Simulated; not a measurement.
# Collinear magnetic orders of EuNiGe3, part 2 of 2

A self-consistent run ends on one state, which hangs on the start. Several orders of EuNiGe3 are therefore started and their energies compared.

Plane-wave spin-polarised DFT; first run at LDA with U = 7.8 eV on Eu f; each input names its own settings.

So far, largest site moment (μB): step 2 (start 1: ferro ++) 6.90; step 3 (start moments [7.0, -1.0, 0.0, 0.0, 0.0] μB, initial order …) 6.90.

## (4) Start 3: antiferro q=(0,0,1/2) +−+−

Level of this step: LDA with U = 7.8 eV on Eu f; plane-wave spin-polarised DFT, collinear, default PAW files, self-consistent single point.

Wavevectors q are in fractions of the reciprocal vectors of the first cell as typed.

The cell is doubled to 10 atoms to hold this order.

Input file input.yaml:

```yaml
crystal:
  lattice:
    - [-2.16576158, 2.16576158, 4.90647987]
    - [2.16576158, -2.16576158, 4.90647987]
    - [4.33152316, 4.33152316, -9.81295974]
  atoms:
    - { symbol: Eu, position: [0.00163299, 0.00163299, 0.0], spin: 7.0 }
    - { symbol: Eu, position: [0.00163299, 0.00163299, 0.5], spin: -7.0 }
    - { symbol: Ni, position: [0.34593768, 0.34593768, 0.0], spin: 1.0 }
    - { symbol: Ni, position: [0.34593768, 0.34593768, 0.5], spin: -1.0 }
    - { symbol: Ge, position: [0.24737291, 0.74737291, 0.25] }
    - { symbol: Ge, position: [0.24737291, 0.74737291, 0.75] }
    - { symbol: Ge, position: [0.74737291, 0.24737291, 0.25] }
    - { symbol: Ge, position: [0.74737291, 0.24737291, 0.75] }
    - { symbol: Ge, position: [0.58318451, 0.58318451, 0.0] }
    - { symbol: Ge, position: [0.58318451, 0.58318451, 0.5] }
magnetization:
  spin_polarized: true
kpoints:
  mp_grid: { grid: [12, 12, 6] }
hamiltonian:
  xc: lda
  hubbard:
    sites: [{ species: Eu, l: f, u_eff: 7.8 }]
    projectors: ortho-atomic
scf:
  occupations: { method: fermi_dirac, width: 0.1 }
  lower_state_search: "off"
checkpoint:
  write: ground.run
  compress: false
  write_wavefunctions: false
  write_every: 100000
```

The run is started by

```console
$ dft run input.yaml --threads 4 --pin off --max-ram 8192MiB --backend cpu --events-out ev --progress --plain --runs-dir out
```

Numbers of over 12 decimals in the logs are rounded to 6 here.

The program printed:

```text
[...]
Crystal: 10 atoms, lattice volume = 184.112 Å³
Basis set: ecut = 420 eV, 3591 PW (Γ)
Bands: 102, of which v1, the nominal top of the filled ones, is band 77 counted from 1 (76 counted from 0)
Symmetry: 4 space group operations
[...]
k-points: 154 of 864 (time reversal used)
[...]
Starting moments: Σ|m| = 16 μB on 4 of 10 sites
[...]
Free energy (F): -53977.445623 eV
[...]
Internal energy: -53977.331835 eV  (E = F + TS)
E sigma→0 (E₀):  -53977.388729 eV
Entropy (-TS):   -0.113789 eV (-11.379 meV/atom)
Fermi energy:    12.867164 eV
[...]
Occupation matrices written to <dir>
[key lines of the parts left out:]
SCF converged after 17 iterations
Magnetization: 0.0000 μB (77.0000 up, 77.0000 down)
```

The job ended after 1.7 min (4 threads of Intel Xeon at 2.60GHz (Ice Lake), shared host; peak memory 4 GiB; 6.7 min of CPU time).

Site moment by atom:

```csv
atom,site moment (μB)
Eu1,6.91
Eu2,-6.91
Ni3,-0.01
Ni4,0.01
Ge5,0.00
Ge6,0.00
Ge7,0.00
Ge8,0.00
Ge9,0.00
Ge10,0.00
```

The run ends antiferromagnetic, with moments up to 6.91 μB; some typed moments fell under 0.15 μB, 0.0632 meV an atom above the first run in free energy.

## (5) Order 4, typed as antiferro q=(0,1/2,0) +−+−

The density is converged from the given moments; the state reached depends on that start.

The cell is doubled to 10 atoms to hold this order.

This run holds the same structure in another cell (b 5.784 → 11.568 Å, c 11.568 → 5.784 Å).

input.yaml, the sections that differ from step 4:

```yaml
crystal:
  lattice:
    - [-2.16576158, 2.16576158, 4.90647987]
    - [4.33152316, -4.33152316, 9.81295974]
    - [2.16576158, 2.16576158, -4.90647987]
  atoms:
    - { symbol: Eu, position: [0.00163299, 0.000816495, 0.0], spin: 7.0 }
    - { symbol: Eu, position: [0.00163299, 0.500816495, 0.0], spin: -7.0 }
    - { symbol: Ni, position: [0.34593768, 0.17296884, 0.0], spin: 1.0 }
    - { symbol: Ni, position: [0.34593768, 0.67296884, 0.0], spin: -1.0 }
    - { symbol: Ge, position: [0.24737291, 0.373686455, 0.5] }
    - { symbol: Ge, position: [0.24737291, 0.873686455, 0.5] }
    - { symbol: Ge, position: [0.74737291, 0.123686455, 0.5] }
    - { symbol: Ge, position: [0.74737291, 0.623686455, 0.5] }
    - { symbol: Ge, position: [0.58318451, 0.291592255, 0.0] }
    - { symbol: Ge, position: [0.58318451, 0.791592255, 0.0] }
kpoints:
  mp_grid: { grid: [12, 6, 12] }
# magnetization, hamiltonian, scf, checkpoint: as in step 4
```

The program printed:

```text
[...]
Crystal: 10 atoms, lattice volume = 184.112 Å³
Basis set: ecut = 420 eV, 3569 PW (Γ)
Bands: 102, of which v1, the nominal top of the filled ones, is band 77 counted from 1 (76 counted from 0)
Symmetry: 2 space group operations
[...]
k-points: 242 of 864 (time reversal used)
[...]
Starting moments: Σ|m| = 16 μB on 4 of 10 sites
[...]
Free energy (F): -53977.447562 eV
[...]
Internal energy: -53977.333879 eV  (E = F + TS)
E sigma→0 (E₀):  -53977.390720 eV
Entropy (-TS):   -0.113683 eV (-11.368 meV/atom)
Fermi energy:    12.866459 eV
[...]
Occupation matrices written to <dir>
[key lines of the parts left out:]
SCF converged after 17 iterations
Magnetization: 0.0000 μB (77.0000 up, 77.0000 down)
```

Elapsed: 2.8 min, on 4 threads; peak memory 5.9 GiB; 11 min of CPU time.

The run ends antiferromagnetic, with moments up to 6.91 μB; some typed moments fell under 0.15 μB, 0.131 meV an atom below the first run in free energy.

## (6) The states side by side

Lowest of the starts tried; no proof of the ground state; magnetic atoms are those with over 0.25 μB in the lowest state with moments; «order kept» is no where a typed moment turned over or fell under 0.15 μB. Ranking, by row:

```csv
typed order,final state,order kept,energy over the lowest (meV an atom),energy (meV a magnetic atom),largest moment (μB),net moment (μB a cell),atoms
"antiferro q=(0,1/2,0) +-+-",antiferromagnetic,no,0,0,6.908,0,10
ferri +-,ferromagnetic,no,0.131,0.654,6.902,6.981,5
ferro ++,ferromagnetic,no,0.131,0.654,6.902,6.981,5
"antiferro q=(0,0,1/2) +-+-",antiferromagnetic,no,0.194,0.969,6.907,0,10
```

## (7) What came out

| Quantity | Value |
| --- | --- |
| lowest state found | antiferromagnetic (typed antiferro q=(0,1/2,0) +−+−) |
| largest site moment in that state | 6.91 μB |
| net moment a cell in that state | 0 μB |
| next state | ferromagnetic, 0.654 meV a magnetic atom higher |

What this shows: Of the runs that finished, the antiferromagnetic state from the start «antiferro q=(0,1/2,0) +−+−» lies lowest, with moments up to 6.91 μB, 0.65 meV a magnetic atom below the next, a ferromagnetic state. The two lowest states lie so close that the mesh, the functional or spin–orbit coupling could swap them.

To bear in mind: Only free energies at a smearing of 0.1 eV are compared; with states at the Fermi level the differences shift at zero width. Only the starts of this study were tried; further patterns, canted and longer-period orders are not in the ranking. The cell is a computed entry of a database, at its computed volume; whether it is the phase that this substance takes at low temperature was not checked, so the results belong to this structure alone. The program's own search for lower states was off in the run that this rests on. The 4f shell is half filled, so it carries no orbital moment to first order.

[Logs and program files are shortened in this print: banners, set-up blocks, solver, clock and traceback lines can be left out without a mark of their own.]

[Logs are printed without paths, hosts, clocks, repeated set-up lines and the standing remarks that a program may print on its own settings, such as how far it seeks lower states.]

[Hosts, paths, dates, database ids (printed as entryN), source tags and the programs' standing remarks are cut or masked in the printed files.]

[Where a cell is said to come from a database of computed structures, the database is the Materials Project.]
